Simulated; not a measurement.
# H_i (6-fold void) (−1) in a 80-atom cell of BaLiF3 (Pm-3m)

Aim: the structure, spin and electronic states of H_i (6-fold void) in BaLiF3 (Pm-3m) with charge −1. The model is a cell of 80 host atoms with 1 H put in.

Main program and level: unnamed code; plane-wave PAW DFT, PBEsol; relaxation and single points of a defect supercell at fixed charge in a uniform background.

### Step 1. The structure

The cell holds 81 atoms: 16 Ba, 16 Li, 48 F and 1 H. Its edges and angles: a = 11.197 Å, b = 11.197 Å, c = 11.197 Å, α = 60.0°, β = 60.0°, γ = 60.0°. It derives from BaLiF3 (space group Pm-3m). Nearest the centre at fractional (0.625, 0.375, 0.625): H81 at 0.00 Å, F58 at 1.98 Å, F55 at 1.98 Å, Ba52 at 1.98 Å, F76 at 1.98 Å, F77 at 1.98 Å, Ba71 at 1.98 Å, Li53 at 2.80 Å. The cell carries charge −1.

Coordinates:

```xyz
81
Lattice="0.0000 7.9172 7.9172 7.9172 0.0000 7.9172 7.9172 7.9172 0.0000" Properties=species:S:1:pos:R:3 pbc="T T T"
Ba    0.0000    0.0000    0.0000
Ba    3.9586    3.9586    3.9586
Li    1.9793    1.9793    1.9793
Li    5.9379    5.9379    5.9379
F     3.9586    1.9793    1.9793
F     0.0000    1.9793    1.9793
F     1.9793    1.9793    0.0000
F     1.9793    1.9793    3.9586
F     1.9793    0.0000    1.9793
F     1.9793    3.9586    1.9793
Ba    3.9586    3.9586    0.0000
Ba    7.9172    7.9172    3.9586
Li    5.9379    5.9379    1.9793
Li    9.8965    9.8965    5.9379
F     7.9172    5.9379    1.9793
F     3.9586    5.9379    1.9793
F     5.9379    5.9379    0.0000
F     5.9379    5.9379    3.9586
F     5.9379    3.9586    1.9793
F     5.9379    7.9172    1.9793
Ba    3.9586    0.0000    3.9586
Ba    7.9172    3.9586    7.9172
Li    5.9379    1.9793    5.9379
Li    9.8965    5.9379    9.8965
F     7.9172    1.9793    5.9379
F     3.9586    1.9793    5.9379
F     5.9379    1.9793    3.9586
F     5.9379    1.9793    7.9172
F     5.9379    0.0000    5.9379
F     5.9379    3.9586    5.9379
Ba    7.9172    3.9586    3.9586
Ba   11.8758    7.9172    7.9172
Li    9.8965    5.9379    5.9379
Li   13.8551    9.8965    9.8965
F    11.8758    5.9379    5.9379
F     7.9172    5.9379    5.9379
F     9.8965    5.9379    3.9586
F     9.8965    5.9379    7.9172
F     9.8965    3.9586    5.9379
F     9.8965    7.9172    5.9379
Ba    0.0000    3.9586    3.9586
Ba    3.9586    7.9172    7.9172
Li    1.9793    5.9379    5.9379
Li    5.9379    9.8965    9.8965
F     3.9586    5.9379    5.9379
F     0.0000    5.9379    5.9379
F     1.9793    5.9379    3.9586
F     1.9793    5.9379    7.9172
F     1.9793    3.9586    5.9379
F     1.9793    7.9172    5.9379
Ba    3.9586    7.9172    3.9586
Ba    7.9172   11.8758    7.9172
Li    5.9379    9.8965    5.9379
Li    9.8965   13.8551    9.8965
F     7.9172    9.8965    5.9379
F     3.9586    9.8965    5.9379
F     5.9379    9.8965    3.9586
F     5.9379    9.8965    7.9172
F     5.9379    7.9172    5.9379
F     5.9379   11.8758    5.9379
Ba    3.9586    3.9586    7.9172
Ba    7.9172    7.9172   11.8758
Li    5.9379    5.9379    9.8965
Li    9.8965    9.8965   13.8551
F     7.9172    5.9379    9.8965
F     3.9586    5.9379    9.8965
F     5.9379    5.9379    7.9172
F     5.9379    5.9379   11.8758
F     5.9379    3.9586    9.8965
F     5.9379    7.9172    9.8965
Ba    7.9172    7.9172    7.9172
Ba   11.8758   11.8758   11.8758
Li    9.8965    9.8965    9.8965
Li   13.8551   13.8551   13.8551
F    11.8758    9.8965    9.8965
F     7.9172    9.8965    9.8965
F     9.8965    9.8965    7.9172
F     9.8965    9.8965   11.8758
F     9.8965    7.9172    9.8965
F     9.8965   11.8758    9.8965
H     7.9172    9.8965    7.9172
```

Screening for the image-charge correction: ε∞ = 2.69, ε0 = 15.66, computed on the host (DFPT, PBEsol).

The cell's shortest repeat is 11.2 Å.

### Step 2. Relaxation, PBEsol

Each atom starts 0.05 Å or so off its site in a random direction: a symmetric start keeps its symmetry, and would miss off-centre moves and Jahn–Teller distortions. Forces are taken at the zone centre alone. The cell holds 1 electron more than the neutral one, with a uniform background that keeps it neutral on the whole.

Input file qm1.relax/input.yaml:

```yaml
crystal:
  lattice:
    - [0.0, 3.95861044, 3.95861044]
    - [3.95861044, 0.0, 3.95861044]
    - [3.95861044, 3.95861044, 0.0]
  atoms:
    - { symbol: Ba, position: [0.0, 0.0, 0.0] }
    - { symbol: Ba, position: [0.5, 0.5, 0.5] }
    - { symbol: Li, position: [0.25, 0.25, 0.25] }
    - { symbol: Li, position: [0.75, 0.75, 0.75] }
    - { symbol: F, position: [0.0, 0.5, 0.5] }
    - { symbol: F, position: [0.5, 0.0, 0.0] }
    - { symbol: F, position: [0.0, 0.0, 0.5] }
    - { symbol: F, position: [0.5, 0.5, 0.0] }
    - { symbol: F, position: [0.0, 0.5, 0.0] }
    - { symbol: F, position: [0.5, 0.0, 0.5] }
  supercell: [2, 2, 2]
  defects: [{ interstitial: { symbol: H, position: [0.625, 0.375, 0.625] } }]
total_charge: -1
basis:
  ecutwfc: 420
  xc_grid: 2
hamiltonian:
  xc: pbesol
kpoints:
  mp_grid: { grid: [1, 1, 1] }
scf:
  occupations: { method: fixed }
  max_iter: 60
output:
  forces: true
  charged_corrections: { epsilon: 2.69, static_epsilon: 15.66 }
relax:
  f_tol: 0.02
  max_steps: 80
  random_displacement: { amplitude: 0.05, seed: 525 }
checkpoint:
  write: "../qm1.relax.run"
  compress: false
  write_wavefunctions: true
  write_every: 100000
```

The run is started by

```
> dft run input.yaml --threads 4 --pin off --max-ram 6594MiB --backend cpu --events-out ev --progress --plain --runs-dir out
```

Numbers of over 12 decimals in the logs are rounded to 6 here.

What it wrote:

```text
[... repeated set-up lines and file paths are left out, and long positions are rounded to six places ...]
Engine: dft, x86_64-unknown-linux-gnu
Pseudopotentials: kind: paw
Pseudopotential: Ba, paw, valence charge 10, recommended cutoff 420 eV (normal), Ba.paw
Pseudopotential: Li, paw, valence charge 3, recommended cutoff 420 eV (normal), Li.paw
Pseudopotential: F, paw, valence charge 7, recommended cutoff 420 eV (normal), F.paw
Pseudopotential: H, paw, valence charge 1, recommended cutoff 420 eV (normal), H.paw
Functional definition: PBEsol
  exchange = pbesol_x
  correlation = pbesol_c
Crystal: 81 atoms, lattice volume = 992.541 Å³
Basis set: ecut = 420 eV, 19579 PW (Γ), exchange–correlation on 150×150×150 points (8 copies of the dense FFT grid, shifted against one another)
Bands: 354, of which v1, the nominal top of the filled ones, is band 273 counted from 1 (272 counted from 0)
Symmetry: 1 space group operations
k-points: 1
Non-local potential: Ba, projectors of the file, l = 0: 3, l = 1: 2, l = 2: 2, l = 3: 2
Non-local potential: Li, projectors of the file, l = 0: 3, l = 1: 2, l = 2: 1
Non-local potential: F, projectors of the file, l = 0: 2, l = 1: 2, l = 2: 1
Non-local potential: H, projectors of the file, l = 0: 2, l = 1: 1
PAW form: soft (Blöchl's): semilocal exchange-correlation on the pseudo side does not see the compensation charge
PAW frozen core: Ba, regenerated for the run's functional, and the local potential with it (the file was generated under x = pbe(κ = 0.804, μ = 0.219515), c = pbe(β = 0.066725))
PAW frozen core: F, regenerated for the run's functional, and the local potential with it (the file was generated under x = pbe(κ = 0.804, μ = 0.219515), c = pbe(β = 0.066725))
PAW one-centre angular grid: Ba, 194 points (default); XC on 64 Gauss nodes
PAW one-centre angular grid: Li, 110 points (default); XC on 64 Gauss nodes
PAW one-centre angular grid: F, 110 points (default); XC on 64 Gauss nodes
PAW one-centre angular grid: H, 110 points (default); XC on 64 Gauss nodes
Initial density: superposition of atomic densities (neutral atoms scaled as one to the charged cell's electrons: chi_scale 0, normalization atom), corrected by the library's trained network
Initial wavefunctions: pseudopotential atomic-orbital guess
Functional: x = pbesol(κ = 0.804, μ = 0.123457), c = pbesol(β = 0.046)
SCF iter   1: F=—  HF=-135620.536998 eV  |F-HF|=—  |Δ(HF+E_count)|=         —  Δρ=2.15e-2  dr2=3.75e0  ethr=1.77e-3  ⟨swp⟩=6.0  Hψ=1121  notcnv=0  defer=79
preconditioner: auto → Resta (q_TF=auto, 2.470 Å⁻¹)  ε∞=3.5  [insulator: Δε(μ)=2.427 eV  Ē_g=16.527 eV  n_scr=258 (ndim 8)  ℏωp=25.9 eV  f_vac=0.000  ε∞_Penn≈3.5]
SCF iter   2: F=—  HF=-135619.454736 eV  |F-HF|=—  |Δ(HF+E_count)|=    1.08e0  Δρ=4.75e-3  dr2=2.30e-1  ethr=6.87e-4  ⟨swp⟩=4.0  Hψ=514  notcnv=0  defer=79
SCF iter   3: F=—  HF=-135619.405470 eV  |F-HF|=—  |Δ(HF+E_count)|=   4.93e-2  Δρ=1.77e-3  dr2=4.42e-2  ethr=4.21e-5  ⟨swp⟩=4.0  Hψ=521  notcnv=0  defer=79
SCF iter   4: F=—  HF=-135619.398898 eV  |F-HF|=—  |Δ(HF+E_count)|=   6.57e-3  Δρ=7.68e-4  dr2=8.28e-3  ethr=8.09e-6  ⟨swp⟩=4.0  Hψ=436  notcnv=0  defer=79
SCF iter   5: F=—  HF=-135619.399885 eV  |F-HF|=—  |Δ(HF+E_count)|=   9.87e-4  Δρ=2.07e-4  dr2=4.14e-4  ethr=1.52e-6  ⟨swp⟩=3.0  Hψ=509  notcnv=0  defer=79
SCF iter   6: F=—  HF=-135619.399918 eV  |F-HF|=—  |Δ(HF+E_count)|=   3.34e-5  Δρ=1.40e-4  dr2=1.21e-4  ethr=7.58e-8  ⟨swp⟩=2.0  Hψ=522  notcnv=0  defer=79
SCF iter   7: F=-135619.399895 eV  HF=-135619.399894 eV  |F-HF|=5.67e-7  |Δ(HF+E_count)|=   2.42e-5  Δρ=1.61e-5  dr2=2.48e-6  ethr=1.83e-9  ⟨swp⟩=5.0  Hψ=1698  notcnv=0
SCF 1 converged in 7 iterations: F = -135619.399895 eV  dr2 = 2.48e-6
  greatest PAW one-centre occupation: 1.000 electrons in one spin orbital (limit 2), on the Li atom at site 73 (counted from 0), in its partial waves of l = 0
relax step   1: F+E_penalty+E_count = -135619.39989452 eV  Δ(F+E_penalty+E_count) = +0.000e0 eV  max|allowed force component| = 1.883e0 eV/Å  Δτ_max = 0.0000 Å  (7 SCF iters, dr2 threshold 1.00e-5 eV, accepted)
[... the SCF cycles and remarks between the steps are left out from here to the last step ...]
relax step   2: F+E_penalty+E_count = -135620.63481341 eV  Δ(F+E_penalty+E_count) = -1.235e0 eV  max|allowed force component| = 5.920e-1 eV/Å  Δτ_max = 0.1950 Å  (6 SCF iters, dr2 threshold 1.00e-4 eV, accepted)
relax step   3: F+E_penalty+E_count = -135621.10287357 eV  Δ(F+E_penalty+E_count) = -4.681e-1 eV  max|allowed force component| = 2.085e-1 eV/Å  Δτ_max = 0.1274 Å  (6 SCF iters, dr2 threshold 2.19e-5 eV, accepted)
relax step   4: F+E_penalty+E_count = -135621.16056512 eV  Δ(F+E_penalty+E_count) = -5.769e-2 eV  max|allowed force component| = 3.956e-2 eV/Å  Δτ_max = 0.0702 Å  (6 SCF iters, dr2 threshold 4.30e-6 eV, accepted)
relax step   5: F+E_penalty+E_count = -135621.16062368 eV  Δ(F+E_penalty+E_count) = -5.856e-5 eV  max|allowed force component| = 3.850e-2 eV/Å  Δτ_max = 0.0022 Å  (4 SCF iters, accepted)
relax step   6: F+E_penalty+E_count = -135621.16302080 eV  Δ(F+E_penalty+E_count) = -2.397e-3 eV  max|allowed force component| = 1.299e-1 eV/Å  Δτ_max = 0.1955 Å  (8 SCF iters, accepted)
relax step   7: F+E_penalty+E_count = -135621.16615778 eV  Δ(F+E_penalty+E_count) = -3.137e-3 eV  max|allowed force component| = 1.041e-1 eV/Å  Δτ_max = 0.0519 Å  (5 SCF iters, dr2 threshold 1.60e-5 eV, accepted)
relax step   8: F+E_penalty+E_count = -135621.17730729 eV  Δ(F+E_penalty+E_count) = -1.115e-2 eV  max|allowed force component| = 1.674e-1 eV/Å  Δτ_max = 0.1951 Å  (6 SCF iters, dr2 threshold 6.97e-6 eV, accepted)
relax step   9: F+E_penalty+E_count = -135621.17623732 eV  Δ(F+E_penalty+E_count) = +1.070e-3 eV  max|allowed force component| = 1.811e-1 eV/Å  Δτ_max = 0.1951 Å  (6 SCF iters, dr2 threshold 1.80e-5 eV, rejected (line search))
relax step  10: F+E_penalty+E_count = -135621.19764932 eV  Δ(F+E_penalty+E_count) = -2.034e-2 eV  max|allowed force component| = 3.191e-2 eV/Å  Δτ_max = 0.0781 Å  (8 SCF iters, accepted)
SCF iter   1: F=—  HF=-135621.206009 eV  |F-HF|=—  |Δ(HF+E_count)|=         —  Δρ=1.72e-3  dr2=2.52e-2  ethr=4.71e-5  ⟨swp⟩=5.0  Hψ=642  notcnv=0  defer=79
SCF iter   2: F=—  HF=-135621.200090 eV  |F-HF|=—  |Δ(HF+E_count)|=   5.92e-3  Δρ=8.71e-4  dr2=6.80e-3  ethr=4.61e-6  ⟨swp⟩=2.0  Hψ=487  notcnv=0  defer=79
SCF iter   3: F=—  HF=-135621.198073 eV  |F-HF|=—  |Δ(HF+E_count)|=   2.02e-3  Δρ=1.48e-4  dr2=1.60e-4  ethr=1.25e-6  ⟨swp⟩=3.0  Hψ=543  notcnv=0  defer=78
SCF iter   4: F=—  HF=-135621.198024 eV  |F-HF|=—  |Δ(HF+E_count)|=   4.89e-5  Δρ=8.58e-5  dr2=4.37e-5  ethr=2.92e-8  ⟨swp⟩=2.0  Hψ=515  notcnv=0  defer=72
SCF iter   5: F=—  HF=-135621.199617 eV  |F-HF|=—  |Δ(HF+E_count)|=   1.59e-3  Δρ=2.10e-5  dr2=3.25e-6  ethr=8.01e-9  ⟨swp⟩=2.0  Hψ=555  notcnv=0  defer=72
SCF iter   6: F=—  HF=-135621.199617 eV  |F-HF|=—  |Δ(HF+E_count)|=   2.54e-7  Δρ=6.15e-6  dr2=2.40e-7  ethr=5.96e-10  ⟨swp⟩=2.0  Hψ=540  notcnv=0  defer=72
SCF iter   7: F=-135621.199617 eV  HF=-135621.199617 eV  |F-HF|=5.50e-9  |Δ(HF+E_count)|=   2.67e-8  Δρ=1.63e-6  dr2=1.80e-8  ethr=1.83e-11  ⟨swp⟩=4.0  Hψ=1177  notcnv=0
SCF 11 converged in 7 iterations: F = -135621.199617 eV  dr2 = 1.80e-8
relax step  11: F+E_penalty+E_count = -135621.19961735 eV  Δ(F+E_penalty+E_count) = -1.968e-3 eV  max|allowed force component| = 1.313e-2 eV/Å  Δτ_max = 0.0539 Å  (7 SCF iters, accepted)
NSCF: frozen V_eff on 1 k-points
the band table was solved once a step of the walk had ended and its energy, with any forces and stress, was formed, with the checks that follow a solve (1617 applications of the Hamiltonian). They found nothing against the state; [...]
SCF converged after 7 iterations
Free energy (F): -135621.199617 eV
Harris-Foulkes:  -135621.199617 eV  (|F-HF|=5.50e-9)
Internal energy: -135621.199617 eV  (E = F + TS)
E sigma→0 (E₀):  -135621.199617 eV
Fermi energy:    8.943259 eV
--- Per-component energies (eV) ---
  E_band       = -2250.093647
  E_kinetic    = 13055.324249
  E_local      = -30263.001085  (includes V_loc(G=0)·N_el)
  E_nonlocal   = 3951.588851
  E_hartree    = 11153.867945
  E_xc         = -6691.300612
  E_vxc        = -7359.744618  (∫ρ·V_xc dr)
  E_paw        = -91860.143214  (= ΣΔE_a)
  E_vpaw       = -3942.089158  (= ΣTr[D̂ρ^β])
  E_aug_tail   = 0.097407  (compensation charges beyond the density's cutoff)
  E_ewald      = -34972.093336
  E_core_change = 4.460177  (= ΣΔE_core)
  E_smearing   = -0.000000  (= −TS)
  E_closure    = -0.000000  (closes the sum)
  E_deformation_potential = -18.345578  (in the stress; not in F)
  Σ components = -135621.199617   (vs F -135621.199617, Δ=0.00e0)
--- Forces (eV/Å), atoms counted from 1 ---
  atom   1  Ba     0.00345022    -0.00515942    -0.00102655
  atom   2  Ba     0.00094728    -0.00167260    -0.00041189
  [... 41 atoms left out ...]
  atom  44  Li     0.00335392     0.00058597    -0.00134447
  [... 7 atoms left out ...]
  atom  52  Ba     0.00170276    -0.01001021    -0.00114678
  atom  53  Li     0.00474028     0.00023279     0.00151870
  [... 1 atom left out ...]
  atom  55  F      0.00161471     0.00090163    -0.00830343
  [... 2 atoms left out ...]
  atom  58  F     -0.00926294    -0.00125200     0.00680530
  [... 12 atoms left out ...]
  atom  71  Ba     0.00181777     0.00850885     0.00081892
  [... 1 atom left out ...]
  atom  73  Li    -0.00005755     0.00040028    -0.00177900
  [... 2 atoms left out ...]
  atom  76  F     -0.00432621    -0.00245972     0.00891599
  atom  77  F      0.01312953     0.00026441    -0.00254509
  [... 3 atoms left out ...]
  atom  81  H     -0.00170998    -0.00096406     0.00189484
  max |Σ_I F_I| component: 4.56e-6 eV/Å
--- Charged-cell corrections in eV (Makov–Payne, q = -1.000 e, ε = 15.660) ---
  F (periodic)     = -135621.199617  (uncorrected; the corrections below are reported, never added to it)
  E_corr1          = +0.133123  (monopole, q²α_M/2εL)
  F Makov-Payne    = -135621.066494  (F + E_corr1; no measured alignment; for a localised charge, not one spread in a band: unchecked)
  no potential alignment in this run, which stands beside a crystal: run the host's input off dft write-host-input, and read the two finished runs by dft place-levels (neither reads a slab, a wire or a sheet, whose cell leaves a vacuum)
--- Band table (eV) ---
  k-point 0: bands = ["-35.1296", "-35.1294", "-35.1193", "-35.1182", [... 346 left out ...] "16.5281", "16.6227", "16.6644", "16.6808"]
--- Relaxed structure (11 steps of the walk, 10 accepted, 0 SCFs on fresh bases) ---
  F+E_penalty+E_count = -135621.19961735 eV   max|allowed force component| = 1.313e-2 eV/Å
  atoms:
    - { symbol: Ba, position: [0.000209, -0.000538, 0.001613] }
    - { symbol: Ba, position: [0.244566, 0.252622, 0.251424] }
    [... 41 atoms left out ...]
    - { symbol: Li, position: [0.853031, 0.370665, 0.397295] }
    [... 7 atoms left out ...]
    - { symbol: Ba, position: [0.753894, 0.243369, 0.763089] }
    - { symbol: Li, position: [0.630396, 0.130419, 0.619922] }
    [... 1 atom left out ...]
    - { symbol: F, position: [0.487453, 0.239953, 0.762660] }
    [... 2 atoms left out ...]
    - { symbol: F, position: [0.788091, 0.204275, 0.462272] }
    [... 12 atoms left out ...]
    - { symbol: Ba, position: [0.487175, 0.509911, 0.496579] }
    [... 1 atom left out ...]
    - { symbol: Li, position: [0.627533, 0.624053, 0.622801] }
    [... 2 atoms left out ...]
    - { symbol: F, position: [0.772977, 0.531998, 0.477537] }
    - { symbol: F, position: [0.494015, 0.506397, 0.756264] }
    [... 3 atoms left out ...]
    - { symbol: H, position: [0.675502, 0.357403, 0.574860] }
```

Elapsed: 48 s, on 4 threads of Intel Xeon Platinum 8488C (Sapphire Rapids), shared host; peak memory 1.5 GiB.

The steps of the relaxation:

```csv
step,energy less that of the first step (eV),largest force component (eV/Å)
1,0.0000,1.8832
2,-1.2349,0.5920
3,-1.7030,0.2085
4,-1.7607,0.0396
5,-1.7607,0.0385
6,-1.7631,0.1299
7,-1.7663,0.1041
8,-1.7774,0.1674
9,-1.7763,0.1811
10,-1.7978,0.0319
11,-1.7997,0.0131
```

Relaxation step 9 was tried and not accepted.

The atoms that moved most (Å, from the sites as typed, ahead of the random displacement, the mean shift of all atoms taken out):

```csv
atom,dx,dy,dz,length
F58,-0.662,0.000,-0.060,0.665
H81,-0.538,0.000,0.261,0.598
F76,0.074,0.001,0.436,0.442
Li44,0.141,0.000,-0.208,0.251
F56,-0.026,0.001,-0.186,0.188
F55,0.019,-0.002,-0.178,0.180
F5,-0.047,-0.001,0.140,0.148
Ba52,0.049,0.132,-0.021,0.142
```

The largest force component ends at 0.0131 eV/Å, within the tolerance of 0.02 eV/Å. The energy fell by 1.80 eV, counted from the randomly displaced start.

Neighbours of H81 at the end:

```csv
atom,distance (Å)
Li44,1.993
F58,2.128
Ba52,2.209
Ba71,2.209
F76,2.239
F55,2.482
Li53,2.591
F77,2.628
```

(Part 1 of 2 ends here.)

[Logs are printed without paths, hosts, clocks, repeated set-up lines and the standing remarks that a program may print on its own settings, such as how far it seeks lower states.]

[Hosts, paths, dates, database ids (printed as entryN), source tags and the programs' standing remarks are cut or masked in the printed files.]

[A defect's name tells the site on which it was built; relaxed atoms can leave that site.]

[For some hosts the program warned that the k-mesh of the response run may be too coarse for force constants and the static dielectric constant; such warnings are not shown here.]
